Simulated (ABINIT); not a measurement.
**PbI2 (P-3m1): G0W0 in ABINIT against the screening cutoff in the self-energy**

Wanted: the cheapest screening cutoff in the self-energy that holds the gap of PbI2 (P-3m1).

Calculated with ABINIT 10.8.3; PBE and many-body steps on it, plane waves.

## Step 1: The structure

It takes space group P-3m1 (No. 164, trigonal). The conventional cell has a = 4.555 Å, b = 4.555 Å, c = 6.977 Å, α = 90.00°, β = 90.00°, γ = 120.00°. Nearest to Pb lie 6 I at 3.21 Å. Nearest to I lie 3 Pb at 3.21 Å. Farther neighbours and most contacts between anions are not listed.

The cell and positions come from the Crystallography Open Database and are kept as given unless a step says otherwise. Spin-orbit coupling is left out unless a step names it.

## Step 2: Screening, 3×3×2 mesh, 388 bands, screening to 217.7 eV

This step: ABINIT 10.8.3; RPA screening on PBE, plane waves, norm-conserving pseudopotentials.

The RPA dielectric matrix is built and inverted for each q.

Contents of run.abi:

```
acell 3*1.0 Angstrom
rprim 
  4.554999999978 0.000000000005 0.000000000000
  -2.277499999993 3.944745714217 0.000000000000
  0.000000000000 0.000000000000 6.977000000000
ntypat 2
znucl 82 53
natom 3
typat 1 2 2
xred 
  0.000000000000 0.000000000000 0.000000000000
  0.333333333333 0.666666666667 0.265000000000
  0.666666666667 0.333333333333 0.735000000000
pp_dirpath "pseudos"
pseudos "Pb.upf, I.upf"
ecut 31
ngkpt 3 3 2
nshiftk 1
shiftk 0 0 0
kptopt 1
chksymbreak 0
istwfk *1
occopt 1
irdwfk 1
optdriver 3
nband 388
ecuteps 8
inclvkb 2
awtr 1
symchi 1
indata_prefix "in"
outdata_prefix "out"
tmpdata_prefix "tmp"
```

Run with:

```sh
> OMP_NUM_THREADS=1 mpirun -n 4 abinit run.abi > log
```

The program printed:

```text
.Version 10.8.3 of ABINIT. v10.8.2 released Aug 2026.

 Symmetries : space group P-3 m 1 (#164); Bravais hP (primitive hexag.)
[... echo of the input left out ...]
== DATASET  1 ==================================================================
-   mpi_nproc: 4, omp_nthreads: 1 (-1 if OMP is not activated)

--- !DatasetInfo
iteration_state: {dtset: 1, }
dimensions: {natom: 3, nkpt: 6, mband: 388, nsppol: 1, nspinor: 1, nspden: 1, mpw: 7018, }
cutoff_energies: {ecut:  31.0, pawecutdg:  -1.0, }
electrons: {nelect:   2.80000000E+01, charge:   0.00000000E+00, occopt:   1.00000000E+00, tsmear:   1.00000000E-02, }

 SCREENING: Calculation of the susceptibility and dielectric matrices

 Based on a program developped by R.W. Godby, V. Olevano, G. Onida, and L. Reining.
 Incorporated in ABINIT by V. Olevano, G.-M. Rignanese, and M. Torrent.
.Using double precision arithmetic ; gwpc =  8

[... cell and pseudopotentials left out ...]
--------------------------------------------------------------------------------

 ==== K-mesh for the wavefunctions ====
 Number of points in the irreducible wedge :     6
[... list of points left out ...]
 Together with 12 symmetry operations and time-reversal symmetry
 yields    18 points in the full Brillouin Zone.

 ==== Q-mesh for the screening function ====
 Number of points in the irreducible wedge :     6
[... list of points left out ...]
 Together with 12 symmetry operations and time-reversal symmetry
 yields    18 points in the full Brillouin Zone.

 setmesh: FFT mesh size selected  =    30x   30x   50
          total number of points  =        45000

 vcoul_init : cutoff-mode = AUXILIARY_FUNCTION
 q-points for optical limit:   1
     1)      0.000010    0.000020    0.000030

- screening: taking advantage of time-reversal symmetry
- Maximum band index for partially occupied states nbvw = 14
- Remaining bands to be divided among processors   nbcw = 374
- Number of bands treated by each node ~93

 Number of electrons calculated from density =   28.0000; Expected =   28.0000
 average of density, n =  0.033097
 r_s =    1.9322
 omega_plasma =   17.5488 [eV]

 calculating chi0 at frequencies [eV] :
  1    0.000000E+00    0.000000E+00
  2    0.000000E+00    1.754883E+01

--------------------------------------------------------------------------------
  q-point number  1        q = ( 0.000000, 0.000000, 0.000000) [r.l.u.]
--------------------------------------------------------------------------------
[... chi0 elements left out ...]
 For q-point:  0.000010 0.000020 0.000030
  dielectric constant =   6.1394
  dielectric constant without local fields =   7.6829

  Average fulfillment of the sum rule on Im[epsilon] for q-point    1 :    125.79  [%]
[... wings left out ...]
  q-point number  2        q = ( 0.333333, 0.000000, 0.000000) [r.l.u.]
--------------------------------------------------------------------------------
[... chi0 elements left out ...]
  Average fulfillment of the sum rule on Im[epsilon] for q-point    2 :    133.50  [%]

 [... 4 further q-points ...]
```

Wall time 5.5 min (4 MPI ranks of Arm Neoverse V1, shared host); peak memory 2.5 GiB; 22 min of CPU time.

Numbers from this step:

```yaml
eps_infinity_with_local_fields_on_this_mesh_along_the_program_s_q_direction: 6.139
the_same_without_local_fields: 7.683
plasma_frequency: 17.55 eV
plane_waves_in_the_screening_matrix: 929
```

Local fields lower ε∞ by 20 %. On a Γ-centred mesh this coarse the value itself is usually too large, while a short band sum pulls it down.

## Step 3: 0.8 Ha

This step: G0W0 on PBE, plane waves, norm-conserving pseudopotentials.

run.abi, as its differences from that of step 2:

```diff
@@ -24,8 +24,17 @@
 irdwfk 1
-optdriver 3
+optdriver 4
 nband 388
-ecuteps 8
-inclvkb 2
-awtr 1
-symchi 1
+gwcalctyp 0
+ecutsigx 31
+symsigma 1
+nkptgw 2
+kptgw 
+  0.0000000000 0.0000000000 0.5000000000
+  0.0000000000 0.0000000000 0.0000000000
+bdgw 
+  12 17
+  12 17
+ecuteps 0.8
+irdscr 1
+ppmodel 1
 indata_prefix "in"
```

The program printed:

```text
.Version 10.8.3 of ABINIT. v10.8.2 released Aug 2026.

 Symmetries : space group P-3 m 1 (#164); Bravais hP (primitive hexag.)
[... echo of the input left out ...]
== DATASET  1 ==================================================================
-   mpi_nproc: 4, omp_nthreads: 1 (-1 if OMP is not activated)

--- !DatasetInfo
iteration_state: {dtset: 1, }
dimensions: {natom: 3, nkpt: 6, mband: 388, nsppol: 1, nspinor: 1, nspden: 1, mpw: 7018, }
cutoff_energies: {ecut:  31.0, pawecutdg:  -1.0, }
electrons: {nelect:   2.80000000E+01, charge:   0.00000000E+00, occopt:   1.00000000E+00, tsmear:   1.00000000E-02, }

 SIGMA: Calculation of the GW corrections

 Based on a program developped by R.W. Godby, V. Olevano, G. Onida, and L. Reining.
 Incorporated in ABINIT by V. Olevano, G.-M. Rignanese, and M. Torrent.
.Using double precision arithmetic ; gwpc =  8

[... cell and pseudopotentials left out ...]
--------------------------------------------------------------------------------

 ==== K-mesh for the wavefunctions ====
 Number of points in the irreducible wedge :     6
[... list of points left out ...]
 Together with 12 symmetry operations and time-reversal symmetry
 yields    18 points in the full Brillouin Zone.

 ==== Q-mesh for screening function ====
 Number of points in the irreducible wedge :     6
[... list of points left out ...]
 Together with 12 symmetry operations and time-reversal symmetry
 yields    18 points in the full Brillouin Zone.

 vcoul_init : cutoff-mode = AUXILIARY_FUNCTION
 q-points for optical limit:   1
     1)      0.000010    0.000020    0.000030
 setmesh: FFT mesh size selected  =    40x   40x   72
          total number of points  =       115200

 Number of electrons calculated from density =   28.0000; Expected =   28.0000
 average of density, n =  0.033097
 r_s =    1.9322
 omega_plasma =   17.5488 [eV]

 === KS Band Gaps ===
  >>>> For spin  1
   Minimum direct gap =   2.2206 [eV], located at k-point      :   0.0000  0.0000  0.5000
   Fundamental gap    =   2.2206 [eV], Top of valence bands at :   0.0000  0.0000  0.5000
                                       Bottom of conduction at :   0.0000  0.0000  0.5000
 SIGMA fundamental parameters:
 PLASMON POLE MODEL  1
 number of plane-waves for SigmaX                 6957
 number of plane-waves for SigmaC and W             23
 number of plane-waves for wavefunctions          6957
 number of bands                                   388
 number of independent spin polarizations            1
 number of spinorial components                      1
 number of k-points in IBZ                           6
 number of q-points in IBZ                           6
 number of symmetry operations                      12
 number of k-points in BZ                           18
 number of q-points in BZ                           18
 number of frequencies for dSigma/dE                 9
 frequency step for dSigma/dE [eV]                0.25
 number of omega for Sigma on real axis              0
 max omega for Sigma on real axis  [eV]           0.00
 zcut for avoiding poles [eV]                     0.10

 EPSILON^-1 parameters (SCR file):
 dimension of the eps^-1 matrix on file            929
 dimension of the eps^-1 matrix used                23
 number of plane-waves for wavefunctions          6957
 number of bands                                   388
 number of q-points in IBZ                           6
 number of frequencies                               2
 number of real frequencies                          1
 number of imag frequencies                          1

 matrix elements of self-energy operator (all in [eV])

 Perturbative Calculation

--- !SelfEnergy_ee
iteration_state: {dtset: 1, }
kpoint     : [   0.000,    0.000,    0.500, ]
spin       : 1
KS_gap     :    2.221
QP_gap     :    2.535
Delta_QP_KS:    0.314
data: !SigmaeeData |
     Band     E0 <VxcDFT>   SigX SigC(E0)      Z dSigC/dE  Sig(E)    E-E0       E
       12   0.543 -11.450 -14.019   2.314   0.807  -0.240 -11.656  -0.206   0.337
       13   0.543 -11.450 -14.019   2.314   0.807  -0.240 -11.656  -0.206   0.337
       14   1.299 -11.859 -13.771   1.787   0.814  -0.229 -11.960  -0.101   1.198
       15   3.520  -8.922  -5.802  -2.861   0.824  -0.214  -8.709   0.213   3.733
       16   4.474 -10.002  -6.950  -2.621   0.820  -0.219  -9.649   0.353   4.827
       17   4.474 -10.002  -6.950  -2.621   0.820  -0.219  -9.649   0.353   4.827

--- !SelfEnergy_ee
iteration_state: {dtset: 1, }
kpoint     : [   0.000,    0.000,    0.000, ]
spin       : 1
KS_gap     :    3.170
QP_gap     :    3.691
Delta_QP_KS:    0.521
data: !SigmaeeData |
     Band     E0 <VxcDFT>   SigX SigC(E0)      Z dSigC/dE  Sig(E)    E-E0       E
[...]
15   3.762  -9.089  -5.925  -2.822   0.821  -0.217  -8.808   0.281   4.043
       16   4.664 -10.191  -7.064  -2.658   0.818  -0.222  -9.808   0.383   5.047
       17   4.664 -10.191  -7.064  -2.658   0.818  -0.222  -9.808   0.383   5.047

== END DATASET(S) ==============================================================
================================================================================

 -outvars: echo values of variables after computation  --------
           etotal      0.0000000000E+00
            nband         388
             nkpt           6
          spgroup         164
 [... the other variables as echoed above ...]

 Calculation completed.
```

Wall time 6.6 s (4 MPI ranks); peak memory 1.4 GiB; 26 s of CPU time.

This step gave:

```yaml
g0w0_gap_on_the_points_computed: 2.535 eV
starting_gap_on_the_mesh: 2.221 eV
k_of_the_valence_top: 0, 0, 0.5
k_of_the_conduction_bottom: 0, 0, 0.5
z_at_the_valence_top: 0.814
z_at_the_conduction_bottom: 0.824
least_direct_g0w0_gap_on_the_computed_points: 2.535 eV
```

## Step 4: 1.6 Ha

run.abi, as its differences from that of step 3:

```diff
@@ -36,3 +36,3 @@
   12 17
-ecuteps 0.8
+ecuteps 1.6
 irdscr 1
```

The program printed:

```text
.Version 10.8.3 of ABINIT. v10.8.2 released Aug 2026.

 Symmetries : space group P-3 m 1 (#164); Bravais hP (primitive hexag.)
[... echo of the input left out ...]
== DATASET  1 ==================================================================
-   mpi_nproc: 4, omp_nthreads: 1 (-1 if OMP is not activated)

--- !DatasetInfo
iteration_state: {dtset: 1, }
dimensions: {natom: 3, nkpt: 6, mband: 388, nsppol: 1, nspinor: 1, nspden: 1, mpw: 7018, }
cutoff_energies: {ecut:  31.0, pawecutdg:  -1.0, }
electrons: {nelect:   2.80000000E+01, charge:   0.00000000E+00, occopt:   1.00000000E+00, tsmear:   1.00000000E-02, }

 SIGMA: Calculation of the GW corrections

 Based on a program developped by R.W. Godby, V. Olevano, G. Onida, and L. Reining.
 Incorporated in ABINIT by V. Olevano, G.-M. Rignanese, and M. Torrent.
.Using double precision arithmetic ; gwpc =  8

[... cell and pseudopotentials left out ...]
--------------------------------------------------------------------------------

 ==== K-mesh for the wavefunctions ====
 Number of points in the irreducible wedge :     6
[... list of points left out ...]
 Together with 12 symmetry operations and time-reversal symmetry
 yields    18 points in the full Brillouin Zone.

 ==== Q-mesh for screening function ====
 Number of points in the irreducible wedge :     6
[... list of points left out ...]
 Together with 12 symmetry operations and time-reversal symmetry
 yields    18 points in the full Brillouin Zone.

 vcoul_init : cutoff-mode = AUXILIARY_FUNCTION
 q-points for optical limit:   1
     1)      0.000010    0.000020    0.000030
 setmesh: FFT mesh size selected  =    40x   40x   72
          total number of points  =       115200

 Number of electrons calculated from density =   28.0000; Expected =   28.0000
[...]
number of omega for Sigma on real axis              0
 max omega for Sigma on real axis  [eV]           0.00
 zcut for avoiding poles [eV]                     0.10

 EPSILON^-1 parameters (SCR file):
 dimension of the eps^-1 matrix on file            929
 dimension of the eps^-1 matrix used                97
 number of plane-waves for wavefunctions          6957
 number of bands                                   388
 number of q-points in IBZ                           6
 number of frequencies                               2
 number of real frequencies                          1
 number of imag frequencies                          1

 matrix elements of self-energy operator (all in [eV])

 Perturbative Calculation

--- !SelfEnergy_ee
iteration_state: {dtset: 1, }
kpoint     : [   0.000,    0.000,    0.500, ]
spin       : 1
KS_gap     :    2.221
QP_gap     :    2.718
Delta_QP_KS:    0.498
data: !SigmaeeData |
     Band     E0 <VxcDFT>   SigX SigC(E0)      Z dSigC/dE  Sig(E)    E-E0       E
       12   0.543 -11.450 -14.019   2.029   0.786  -0.273 -11.875  -0.424   0.119
       13   0.543 -11.450 -14.019   2.029   0.786  -0.273 -11.875  -0.424   0.119
       14   1.299 -11.859 -13.771   1.404   0.794  -0.259 -12.262  -0.403   0.896
[...]
--- !SelfEnergy_ee
iteration_state: {dtset: 1, }
kpoint     : [   0.000,    0.000,    0.000, ]
spin       : 1
KS_gap     :    3.170
QP_gap     :    3.773
Delta_QP_KS:    0.603
data: !SigmaeeData |
     Band     E0 <VxcDFT>   SigX SigC(E0)      Z dSigC/dE  Sig(E)    E-E0       E
[...]
16   4.664 -10.191  -7.064  -2.903   0.803  -0.246 -10.012   0.179   4.843
       17   4.664 -10.191  -7.064  -2.903   0.803  -0.246 -10.012   0.179   4.843

== END DATASET(S) ==============================================================
================================================================================

 -outvars: echo values of variables after computation  --------
           etotal      0.0000000000E+00
            nband         388
             nkpt           6
          spgroup         164
 [... the other variables as echoed above ...]

 Calculation completed.
```

Run time: 9.8 s. Hardware: 4 MPI ranks; peak memory 1.5 GiB.

This step gave:

```yaml
g0w0_gap_on_the_points_computed: 2.718 eV
starting_gap_on_the_mesh: 2.221 eV
k_of_the_valence_top: 0, 0, 0.5
k_of_the_conduction_bottom: 0, 0, 0.5
z_at_the_valence_top: 0.794
z_at_the_conduction_bottom: 0.811
least_direct_g0w0_gap_on_the_computed_points: 2.718 eV
```

## Step 5: 2.8 Ha

The self-energy is evaluated for the states that the input lists, and the levels follow from it, in one-shot runs by the linearised quasiparticle equation.

run.abi, as its differences from that of step 4:

```diff
@@ -36,3 +36,3 @@
   12 17
-ecuteps 1.6
+ecuteps 2.8
 irdscr 1
```

The program printed:

```text
.Version 10.8.3 of ABINIT. v10.8.2 released Aug 2026.

 Symmetries : space group P-3 m 1 (#164); Bravais hP (primitive hexag.)
[... echo of the input left out ...]
== DATASET  1 ==================================================================
-   mpi_nproc: 4, omp_nthreads: 1 (-1 if OMP is not activated)

--- !DatasetInfo
iteration_state: {dtset: 1, }
dimensions: {natom: 3, nkpt: 6, mband: 388, nsppol: 1, nspinor: 1, nspden: 1, mpw: 7018, }
cutoff_energies: {ecut:  31.0, pawecutdg:  -1.0, }
[...]
Band     E0 <VxcDFT>   SigX SigC(E0)      Z dSigC/dE  Sig(E)    E-E0       E
[...]
16   4.664 -10.191  -7.064  -2.995   0.800  -0.250 -10.086   0.105   4.769
       17   4.664 -10.191  -7.064  -2.995   0.800  -0.250 -10.086   0.105   4.769

== END DATASET(S) ==============================================================
================================================================================

 -outvars: echo values of variables after computation  --------
           etotal      0.0000000000E+00
            nband         388
             nkpt           6
          spgroup         164
 [... the other variables as echoed above ...]

 Calculation completed.
```

Wall time 18 s (4 MPI ranks); peak memory 1.6 GiB; 70 s of CPU time.

This step gave:

```
G0W0 gap on the points computed              : 2.822 eV
starting gap on the mesh                     : 2.221 eV
k of the valence top                         : 0, 0, 0.5
k of the conduction bottom                   : 0, 0, 0.5
least direct G0W0 gap on the computed points : 2.822 eV
```

The gap on the mesh goes from 2.22 eV to 2.82 eV, a correction of +0.60 eV.

(Continued in part 2 of 2.)

[Paths, hosts, dates, memory and timing lines, banners, echoed tables and standing remarks are left out of the program output.]

[Logs are printed without paths, hosts, clocks, repeated set-up lines and the standing remarks that a program may print on its own settings, such as how far it seeks lower states.]

[Runs of the session that timed out or met a known fault of the program may be left out.]

[Hosts, paths, dates, database ids (printed as entryN), source tags and the programs' standing remarks are cut or masked in the printed files.]

[G0W0 gaps are taken among the corrected bands and points alone; a level outside them can change the order at an edge.]

[Where the unnamed code stands beside ABINIT at settings called matched, ABINIT's density can come from a denser mesh and the files from another edition; pairs whose starting gaps differed by over 0.03 eV were left out, so agreement reads better than it is.]
